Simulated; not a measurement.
Computed results, one entry a study.

```xyz
8
Lattice="4.025 0.000 0.000 0.000 4.025 0.000 0.000 0.000 8.071" Properties=species:S:1:pos:R:3 pbc="T T T" subject="Dielectric function and optical constants of TbAsRuO" method="DFT, PBE, plane-wave PAW, default files, scalar-relativistic, independent-particle optical response without local fields" program="unnamed code" settings="response mesh 6×6×4, line width 0.15 eV, cutoff 420 eV, Fermi-Dirac occupations, smearing width 0.05 eV, collinear spin, starting moments 6 6 1 1 0 0 0 0 μB" cost="1 run, 40 min in all on 4 threads of Intel Xeon at 2.50GHz (Skylake/Cascade Lake), shared host (the runs of this entry)" notes="In doubt: a part-filled 4f shell, where there is one, can sit in one of many states, so energies may not be the lowest and differences between runs may mislead. The run is spin-polarised, with a total moment of 11.90 μB a cell (absolute 11.98). The program’s warnings: optics band completion and optics on partly filled bands. The Fermi-Dirac width of 0.05 eV acts as an electron temperature of 580 K in the carriers’ term. The carriers’ part of the response depends strongly on the k-mesh. Open f shells are treated without a Hubbard term, which puts f bands too near the Fermi level. Spin-orbit coupling is left out although heavy atoms are present. The magnetic state comes from one start and need not be the lowest." main_peak_of_the_optical_conductivity_above_1_ev_first_axis="7.82 eV" drude_plasma_energy_first_axis="2.84 eV"
Tb    0.000    2.013    6.995
Tb    2.013    0.000    1.077
Ru    2.013    2.013    4.036
Ru    0.000    0.000    4.036
As    0.000    2.013    2.692
As    2.013    0.000    5.379
O     2.013    2.013    0.000
O     0.000    0.000    0.000
```

[Logs are printed without paths, hosts, clocks, repeated set-up lines and the standing remarks that a program may print on its own settings, such as how far it seeks lower states.]

[Hosts, paths, dates, database ids (printed as entryN), source tags and the programs' standing remarks are cut or masked in the printed files.]
